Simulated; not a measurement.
# SiBi2O5 (Cmc2_1): H_O, q = +2, part 2 of 2

One charge state (+2) of a hydrogen on a lattice site in SiBi2O5 (Cmc2_1), run in a cell of 64 host atoms with 1 O taken out and 1 H put in.

Plane-wave PAW DFT, PBEsol; relaxation and single points of a defect supercell at fixed charge in a uniform background.

So far: Starting point; Geometry, PBEsol.

## Step 2: Geometry, PBEsol (continued)

Level of this step: plane-wave PAW DFT, PBEsol; relaxation of all atoms of a defect supercell at fixed charge in a uniform background.

Relaxation path:

```csv
step,energy less that of the first step (eV),largest force component (eV/Å)
1,0.0000,5.3844
2,-2.1791,3.5176
3,-3.1504,0.4041
4,-3.3360,0.2539
5,-3.3556,0.1827
6,-3.3672,0.0544
7,-3.3548,0.1145
8,-3.3723,0.0518
9,-3.3723,0.0645
10,-3.3743,0.0318
11,-3.3750,0.0216
12,-3.3750,0.0212
13,-3.3752,0.0070
```

Relaxation step 7 was tried and not accepted.

The atoms that moved most (Å, from the sites as typed, ahead of the random displacement, the mean shift of all atoms taken out):

```csv
atom,dx,dy,dz,length
H23,-0.178,0.024,0.072,0.194
Bi19,0.096,-0.130,0.040,0.166
Bi53,0.100,0.094,-0.071,0.155
Bi36,-0.063,0.006,-0.093,0.112
O44,-0.014,-0.007,0.091,0.092
O64,0.031,0.043,0.070,0.088
O57,0.012,0.019,0.078,0.082
O16,0.029,0.064,0.000,0.071
```

The largest force component ends at 0.0070 eV/Å, within the tolerance of 0.02 eV/Å. The energy fell by 3.38 eV, counted from the randomly displaced start.

Neighbours of H23 at the end:

```csv
atom,distance (Å)
Bi22,1.987
Bi36,2.312
Bi19,2.548
O25,2.580
O57,2.666
O63,2.670
O26,2.695
O10,2.735
Bi53,2.766
```

## Step 3: Levels and charges at this geometry

This run also reports how far each state near the gap is spread, and the spin density at the nuclei.

Input file qp2_M1.point/input.yaml:

```yaml
crystal:
  checkpoint: "../qp2_M1.relax.run"
  host: checkpoint
total_charge: 2
basis:
  ecutwfc: 420
  xc_grid: 2
hamiltonian:
  xc: pbesol
kpoints:
  mp_grid: { grid: [1, 1, 1], shift: [0.25, 0.25, 0.25] }
magnetization:
  spin_polarized: true
  initial_magnetization: 1
  spin_locking: { lock_magnetization: hard }
scf:
  occupations: { method: fixed }
  max_iter: 100
output:
  forces: true
  eigenvalues: true
  charged_corrections:
    epsilon: [4.57, 5.22, 5.26]
    static_epsilon: [17.71, 36.94, 38.67]
    defect_position: [0.492498, 0.619727, 0.500303]
  eigenstates: { localisation: true }
  populations: true
  efg: {}
checkpoint:
  read: "../qp2_M1.relax.run"
  write: "../qp2_M1.point.run"
  compress: false
  write_wavefunctions: false
  write_every: 100000
```

On the command line:

```console
$ dft run input.yaml --threads 4 --pin off --max-ram 6594MiB --backend cpu --events-out ev --progress --plain --runs-dir out
```

Numbers of over 12 decimals in the logs are rounded to 6 here.

Log:

```text
[...]
crystal.checkpoint: the structure is that of <dir>, a `relax` run, at its step 13: its result, under pbesol at a charge of 2 e; 64 atoms read, 0 with a starting moment; crystal.structure_sha256 for this input is
Bi: output.efg is read without spin–orbit coupling, which moves field gradients at and beside such atoms by some per cent and up to a factor of two; PAW files take it under magnetization.noncollinear and magnetization.spin_orbit
[...]
Crystal: 64 atoms, lattice volume = 885.907 Å³
Basis set: ecut = 420 eV, 17341 PW (Γ), exchange–correlation on 144×150×108 points (8 copies of the dense FFT grid, shifted against one another)
Bands: 317, of which v1, the nominal top of the filled ones, is band 253 counted from 1 (252 counted from 0)
Symmetry: 1 space group operations
[...]
k-points: 1
[...]
Stability of the state it starts from, as read at its close in the collinear treatment: not read negative (Ritz values of 1 − χ₀K, real part plus size of imaginary part, from 1.1 to 1.3, by its mixing steps under no symmetry); [...]
Starting moments: Σ|m| = 1 μB on 64 of 64 sites; this step starts from the density that it was given
[...]
SCF iter   1: F=—  HF=-222769.636163 eV  |F-HF|=—  |Δ(HF+E_count)|=         —  Δρ=7.52e-7 (↑6.23e-7 ↓7.52e-7)  dr2=1.47e-8  dr2_m=4.37e-10  M=1.000 μB ∫|m|=1.103 μB  β_m=0.30  ethr=9.20e-12  ⟨swp⟩=3.0  Hψ=1546  notcnv=0
[...]
SCF iter   2: F=-222769.636163 eV  HF=-222769.636163 eV  |F-HF|=2.94e-9  |Δ(HF+E_count)|=  4.37e-10  Δρ=3.95e-7 (↑3.95e-7 ↓3.79e-7)  dr2=3.69e-9  dr2_m=1.25e-10  M=1.000 μB ∫|m|=1.103 μB  ethr=2.92e-12  ⟨swp⟩=2.0  Hψ=975  notcnv=0
SCF 1 converged in 2 iterations: F = -222769.636163 eV  dr2 = 3.69e-9
[...]
SCF converged after 2 iterations
[...]
Magnetization: 1.0000 μB (253.0000 up, 252.0000 down)
Absolute magnetization: 1.0971 μB (∫|ρ↑−ρ↓|, with the PAW one-centre terms)
[...]
Per-site moments (μB) at R_I (Å): [(-0.000200722, 0.667983), (-0.000169405, 0.666671), (0.00325147, 0.906151), [... 61 left out ...]
Free energy (F): -222769.636163 eV
[...]
Internal energy: -222769.636163 eV  (E = F + TS)
E sigma→0 (E₀):  -222769.636163 eV
Fermi energy:    8.172139 (↑ 8.172139, ↓ 8.168564) eV
[...]
--- Forces (eV/Å), atoms counted from 1 ---
  atom   1  Si    -0.00702541     0.00363378     0.00050133
  atom   2  Si    -0.00116426    -0.00033572    -0.00114232
  [... 7 atoms left out ...]
  atom  10  O      0.00215460     0.00174403     0.00054196
  [... 8 atoms left out ...]
  atom  19  Bi    -0.00341915    -0.00200749    -0.00310472
  [... 2 atoms left out ...]
  atom  22  Bi     0.00020141    -0.00012813    -0.00320532
  atom  23  H      0.00145465     0.00002820     0.00402432
  [... 1 atom left out ...]
  atom  25  O      0.00071466     0.00100490    -0.00208762
  atom  26  O      0.00081569     0.00014172    -0.00019054
  [... 9 atoms left out ...]
  atom  36  Bi    -0.00028473     0.00020646    -0.00085083
  [... 16 atoms left out ...]
  atom  53  Bi    -0.00066761    -0.00240120    -0.00075318
  [... 3 atoms left out ...]
  atom  57  O      0.00144267    -0.00019931     0.00051608
  [... 5 atoms left out ...]
  atom  63  O      0.00053833    -0.00012303     0.00064658
  [... 1 atom left out ...]
  max |Σ_I F_I| component: 9.78e-5 eV/Å
--- PAW observables at the nuclei: V_zz in 10²¹ V/m², potentials from the cell's mean, atoms counted from 1 ---
  [... 18 lines on atoms farther from the defect left out ...]
  atom  10  O  V_zz =    +3.617548   η = 0.7736   by run symmetry: allowed
            electrostatic potential = -625.868759 V   contact ρ = 2145.836446 e/Å³   contact ρ_s (e/Å³): all electrons +0.004807, valence +0.046696
  [... 16 lines on atoms farther from the defect left out ...]
  atom  19  Bi V_zz =   -42.996790   η = 0.5947   by run symmetry: allowed
[...]
atom  22  Bi V_zz =   -39.090283   η = 0.3087   by run symmetry: allowed
[...]
atom  23  H  V_zz =    +0.419980   η = 0.3980   by run symmetry: allowed
[...]
atom  25  O  V_zz =    -3.773963   η = 0.9171   by run symmetry: allowed
[...]
atom  26  O  V_zz =    +2.892738   η = 0.8921   by run symmetry: allowed
[...]
atom  36  Bi V_zz =   -39.602914   η = 0.2167   by run symmetry: allowed
[...]
atom  53  Bi V_zz =   -38.648903   η = 0.4149   by run symmetry: allowed
[...]
atom  57  O  V_zz =    +4.289775   η = 0.9655   by run symmetry: allowed
[...]
atom  63  O  V_zz =    +4.613918   η = 0.5522   by run symmetry: allowed
[...]
F Makov-Payne    = n/a  (the rows are of the electrons' constant alone; dft place-levels tells what screens the charge)
[...]
--- Band table (eV) ---
[...]
--- Löwdin populations: 64 sites ---
  site symbol       q [e]    m [muB]
     0     Si      2.3963    -0.0021
     1     Si      2.3887    -0.0018
  [... 7 atoms left out ...]
     9      O      6.7540     0.0272
  [... 8 atoms left out ...]
    18     Bi     13.5468     0.0007
  [... 2 atoms left out ...]
    21     Bi     13.6714     0.0020
    22      H      1.2031     0.0017
  [... 1 atom left out ...]
    24      O      6.7643     0.0113
    25      O      6.7555     0.0295
  [... 9 atoms left out ...]
    35     Bi     13.5672     0.0039
  [... 16 atoms left out ...]
    52     Bi     13.5384     0.0077
  [... 3 atoms left out ...]
    56      O      6.7630     0.0194
  [... 5 atoms left out ...]
    62      O      6.8194     0.0178
  [... 1 atom left out ...]
  spilling = 0.006896 (of n_electrons = 505.000000)
```

Run time: 16 s. Hardware: 4 threads of Intel Xeon 6975P-C (Granite Rapids), shared host; peak memory 2.8 GiB.

From eigenstates.tsv, first k-point; energies on the run's zero. The participation number counts the atoms that a state is spread over, of 64; bands count from 0.

```csv
spin,band,energy (eV),occupation,participation,largest share on,share
down,246,7.944,1.00,30.5,O32,0.07
down,247,8.003,1.00,36.4,O59,0.05
down,248,8.033,1.00,39.5,O11,0.05
down,249,8.079,1.00,39.0,O26,0.05
down,250,8.139,1.00,33.0,O42,0.07
down,251,8.169,1.00,35.5,O24,0.06
down,252,8.237,0.00,40.9,O58,0.05
down,253,11.602,0.00,45.5,Bi19,0.05
down,254,11.810,0.00,19.1,Bi22,0.14
down,255,12.038,0.00,24.3,Bi19,0.12
down,256,12.342,0.00,36.6,Bi54,0.06
up,247,7.963,1.00,36.8,O59,0.05
up,248,8.003,1.00,39.8,O11,0.06
up,249,8.048,1.00,38.9,O26,0.05
up,250,8.097,1.00,36.6,O42,0.06
up,251,8.123,1.00,38.7,O24,0.05
up,252,8.172,1.00,43.0,O7,0.04
up,253,11.590,0.00,45.8,Bi19,0.05
up,254,11.800,0.00,19.0,Bi22,0.14
up,255,12.026,0.00,24.5,Bi19,0.12
up,256,12.329,0.00,36.7,Bi54,0.06
up,257,12.502,0.00,42.6,Bi6,0.05
```

Under PBEsol at one point at (¼, ¼, ¼), the highest filled state is spin up, spread over 43 of 64 atoms, and the lowest empty one, 0.07 eV above it, is spin down, spread over 41 of 64 atoms.

Löwdin populations of the atoms near the centre, and their excess over far atoms of the same element, which can also hold differences between inequivalent host sites (the log counts sites from 0):

```csv
atom,distance from the centre (Å),electrons,excess
H23,0.20,1.203,-
Bi22,2.15,13.671,0.146
Bi36,2.35,13.567,0.041
Bi19,2.47,13.547,0.021
O57,2.59,6.763,-0.020
Bi53,2.63,13.538,0.013
O25,2.65,6.764,-0.019
O26,2.71,6.756,-0.028
```

The largest moments in the atoms' spheres: O58 0.05, O39 0.04, O7 0.04, O55 0.04, O28 0.03, O60 0.03 μB.

Contact couplings A = (2/3) μ0 ge μB gN μN ρs / (2S h), for each element's most abundant magnetic isotope:

```csv
atom,isotope,distance from the centre (Å),contact spin density (e/Å³),A (MHz)
Bi20,209Bi,5.93,19.9,2159.3
Bi52,209Bi,4.73,14.9,1616.6
Bi21,209Bi,4.35,12.2,1323.0
Bi4,209Bi,4.23,12.1,1307.8
Bi35,209Bi,5.93,11.0,1190.6
Bi5,209Bi,5.71,9.29,1006.3
Bi37,209Bi,4.35,9.09,984.3
Bi53,209Bi,2.63,6.63,718.2
Bi38,209Bi,6.04,6.58,713.0
Bi6,209Bi,4.57,6.57,711.6
```

## Step 4: One more run at this charge

The first relaxation is repeated from another random start, with a change in its input.

Input file qp2_M1.try2/input.yaml:

```yaml
crystal:
  lattice:
    - [0.0, 0.0, -10.65471664]
    - [0.0, 10.96114708, 0.0]
    - [7.58560183, -2.74028677, 0.0]
  atoms:
    - { symbol: Si, position: [0.09979306, 0.16058631, 0.0] }
    - { symbol: Si, position: [0.34979306, 0.33941369, 0.0] }
[... 7 atom lines left out ...]
    - { symbol: O, position: [0.49242839, 0.37020311, 0.49905123] }
[... 1 atom line left out ...]
    - { symbol: O, position: [0.33770652, 0.45900433, 0.18380019] }
[... 6 atom lines left out ...]
    - { symbol: Bi, position: [0.37758924, 0.52779022, 0.66926942] }
[... 2 atom lines left out ...]
    - { symbol: Bi, position: [0.37758924, 0.69315551, 0.33073058] }
    - { symbol: H, position: [0.49242839, 0.6206775, 0.50094877] }
[... 1 atom line left out ...]
    - { symbol: O, position: [0.24242839, 0.62979689, 0.50094877] }
    - { symbol: O, position: [0.49242839, 0.87020311, 0.49905123] }
[... 9 atom lines left out ...]
    - { symbol: Bi, position: [0.62758924, 0.47220978, 0.33073058] }
[... 16 atom lines left out ...]
    - { symbol: Bi, position: [0.62758924, 0.80684449, 0.66926942] }
[... 3 atom lines left out ...]
    - { symbol: O, position: [0.74242839, 0.62979689, 0.50094877] }
[... 1 atom line left out ...]
    - { symbol: O, position: [0.58770652, 0.54099567, 0.81619981] }
[... 3 atom lines left out ...]
    - { symbol: O, position: [0.58770652, 0.63289577, 0.18380019] }
    - { symbol: O, position: [0.83770652, 0.86710423, 0.81619981] }
  host:
    repeats: [2, 2, 1]
    atoms:
      - { symbol: Si, position: [0.19958612, 0.32117263, 0.0] }
      - { symbol: Si, position: [0.69958612, 0.67882737, 0.0] }
      # ... 14 more atoms of the perfect host
total_charge: 2
basis:
  ecutwfc: 420
  xc_grid: 2
hamiltonian:
  xc: pbesol
kpoints:
  mp_grid: { grid: [1, 1, 1], shift: [0.25, 0.25, 0.25] }
magnetization:
  spin_polarized: true
  initial_magnetization: 1
  spin_locking: { lock_magnetization: hard }
scf:
  occupations: { method: cold, width: 0.3 }
  max_iter: 100
output:
  forces: true
  charged_corrections:
    epsilon: [4.57, 5.22, 5.26]
    static_epsilon: [17.71, 36.94, 38.67]
    defect_position: [0.492498, 0.619727, 0.500303]
relax:
  f_tol: 0.02
  max_steps: 40
  random_displacement: { amplitude: 0.08, seed: 6029 }
```

Log:

```text
[...]
Crystal: 64 atoms, lattice volume = 885.907 Å³
Basis set: ecut = 420 eV, 17341 PW (Γ), exchange–correlation on 144×150×108 points (8 copies of the dense FFT grid, shifted against one another)
Bands: 317, of which v1, the nominal top of the filled ones, is band 253 counted from 1 (252 counted from 0)
Symmetry: 1 space group operations
k-points: 1
[...]
Starting moments: Σ|m| = 1 μB on 64 of 64 sites
[...]
SCF iter   1: F=—  HF=-222780.058455 eV  |F-HF|=—  |Δ(HF+E_count)|=         —  Δρ=3.67e-2 (↑3.59e-2 ↓3.67e-2)  dr2=5.18e1  dr2_m=1.42e-1  M=1.000 μB ∫|m|=1.222 μB  β_m=0.30  ethr=3.10e-3  ⟨swp⟩=7.0  Hψ=2518  notcnv=0
[...]
spin=Collinear: Kerker preconditioning applied to the charge; magnetization (m = ρ↑ − ρ↓) channel mixes plain (no charge-response kernel on spin).
SCF iter   2: F=—  HF=-222772.364676 eV  |F-HF|=—  |Δ(HF+E_count)|=    7.69e0  S|Δr|=   2.79e-7  Δρ=2.38e-2 (↑2.36e-2 ↓2.38e-2)  dr2=2.39e1  dr2_m=3.36e-2  M=1.000 μB ∫|m|=1.153 μB  β_m=0.52  ethr=3.10e-3  ⟨swp⟩=3.0  Hψ=1085  notcnv=0  defer=107
[...]
SCF iter  17: F=-222766.091041 eV  HF=-222766.091046 eV  |F-HF|=4.54e-6  |Δ(HF+E_count)|=   1.03e-7  S|Δr|=  3.32e-12  Δρ=1.11e-5 (↑9.08e-6 ↓1.11e-5)  dr2=5.63e-6  dr2_m=3.72e-8  M=1.000 μB ∫|m|=1.231 μB  ethr=1.98e-9  ⟨swp⟩=3.0  Hψ=1431  notcnv=0
SCF 1 converged in 17 iterations: F = -222766.091041 eV  dr2 = 5.63e-6
[...]
atom  22  Bi     0.00155813     0.00247669     0.00098263
  atom  23  H     -0.00194122    -0.00387799     0.00087384
  [... 1 atom left out ...]
  atom  25  O     -0.00026117     0.00223093    -0.00627055
  atom  26  O     -0.00149246    -0.00445451     0.00004389
  [... 9 atoms left out ...]
  atom  36  Bi     0.00348255     0.00215930    -0.00057028
  [... 16 atoms left out ...]
  atom  53  Bi    -0.00599920    -0.00005507    -0.00235140
  [... 3 atoms left out ...]
  atom  57  O     -0.00262993    -0.00113352     0.00310318
  [... 5 atoms left out ...]
  atom  63  O     -0.00072400    -0.00126591    -0.00031443
  [... 1 atom left out ...]
  max |Σ_I F_I| component: 3.55e-5 eV/Å
[...]
--- Band table (eV) ---
[...]
--- Relaxed structure (12 steps of the walk, 11 accepted, 0 SCFs on fresh bases) ---
  F+E_penalty+E_count = -222769.52156688 eV   max|allowed force component| = 9.627e-3 eV/Å
  atoms:
    - { symbol: Si, position: [0.102288, 0.161741, 3.571611073111857e-5] }
    - { symbol: Si, position: [0.352060, 0.340164, 0.001377] }
    [... 7 atoms left out ...]
    - { symbol: O, position: [0.493154, 0.372505, 0.501020] }
    [... 8 atoms left out ...]
    - { symbol: Bi, position: [0.375691, 0.517628, 0.682782] }
    [... 2 atoms left out ...]
    - { symbol: Bi, position: [0.383416, 0.692971, 0.332062] }
    - { symbol: H, position: [0.486951, 0.616534, 0.476582] }
    [... 1 atom left out ...]
    - { symbol: O, position: [0.245739, 0.630835, 0.503352] }
    - { symbol: O, position: [0.495711, 0.867399, 0.501475] }
    [... 9 atoms left out ...]
    - { symbol: Bi, position: [0.637355, 0.470692, 0.321490] }
    [... 16 atoms left out ...]
    - { symbol: Bi, position: [0.635882, 0.818358, 0.683279] }
    [... 3 atoms left out ...]
    - { symbol: O, position: [0.736790, 0.631265, 0.502323] }
    [... 5 atoms left out ...]
    - { symbol: O, position: [0.591353, 0.634099, 0.185127] }
    [... 1 atom left out ...]
[key lines of the parts left out:]
SCF converged after 9 iterations
Magnetization: 1.0000 μB (253.0000 up, 252.0000 down)
Free energy (F): -222769.521567 eV
Fermi energy:    8.256480 (↑ 10.094001, ↓ 8.256480) eV
```

The job ended after 2.4 min (4 threads; peak memory 3 GiB; 9.4 min of CPU time).

The run converged with other settings, drawn as a test and not checked for convergence; the results below rest on the first set.

What was changed: wide smearing.

Its energy stands 0.115 eV above that of the sound run, in free energy, which holds the smearing's entropy term.

From the caveats of place-levels on the PBEsol run of this state at one point at (¼, ¼, ¼), each cut to its opening words:

- charge +2 (1 μB): how wide its charge is, is not read beside other atoms or cores, and a band state would take no correction
- charge +2 (1 μB): a band-filling correction moves a carrier to the host's band edge, which changes its energy by -0.293 eV
- charge +2 (1 μB): its displacements don't fall off away from the defect: farther atoms stand 0.044 Å off the host's places

## Step 5: Results

| Property | Result |
| --- | --- |
| charge | +2 |
| total moment | 1.00 μB, locked in the input |
| energy gained in the first finished relaxation of this state as set up | 3.38 eV, from the randomly displaced start |
| largest displacement from the ideal sites | 0.19 Å |
| neighbours of H23 | Bi 1.99, Bi 2.31, Bi 2.55, O 2.58, O 2.67, O 2.67, O 2.70 Å |
| move of H23 off its site | 0.19 Å |
| highest filled state at the first k-point | spin up, spread over 43 of 64 atoms |
| lowest empty state at the first k-point | 0.07 eV above it, spin down, spread over 41 of 64 atoms |
| largest moment in an atom's sphere | 0.05 μB on O58; 1 other comes within a tenth of that |

In words: At charge +2 the cell relaxes by 3.38 eV from its start (a figure that depends in part on that start) in its first finished relaxation; after the last one (PBEsol) atoms stand up to 0.19 Å from the ideal sites; at the first k-point the highest filled state is spread over 43 of 64 atoms and the lowest empty one lies 0.07 eV above it. place-levels (PBEsol) holds charge +2 at 1 μB, and puts (+2/+1) at -0.01 eV (with band filling) above the valence top, with a gap of 2.71 eV. The energy fell by 3.375 eV from the randomly displaced start; against the sites as typed, H23 ends farthest off, by 0.19 Å, once the mean shift is taken out. Under PBEsol at one point at (¼, ¼, ¼), the place-levels run that reads this state adds a band-filling term of -0.29 eV, which it does where it finds carriers beyond a band edge of the host. Under PBEsol the spin or a carrier reads as spread out; as far as it is, those hyperfine couplings shrink as the cell grows and aren't those of a centre alone. What this leaves open: one k-point off the zone centre stands for the whole zone; the images are only 8.1 Å apart; PBEsol makes the gap too small and tends to spread out bound carriers; spin–orbit coupling, which can matter with heavy atoms, is left out.

[Logs are printed without paths, hosts, clocks, repeated set-up lines and the standing remarks that a program may print on its own settings, such as how far it seeks lower states.]

[Hosts, paths, dates, database ids (printed as entryN), source tags and the programs' standing remarks are cut or masked in the printed files.]

[A defect's name tells the site on which it was built; relaxed atoms can leave that site.]

[For some hosts the program warned that the k-mesh of the response run may be too coarse for force constants and the static dielectric constant; such warnings are not shown here.]
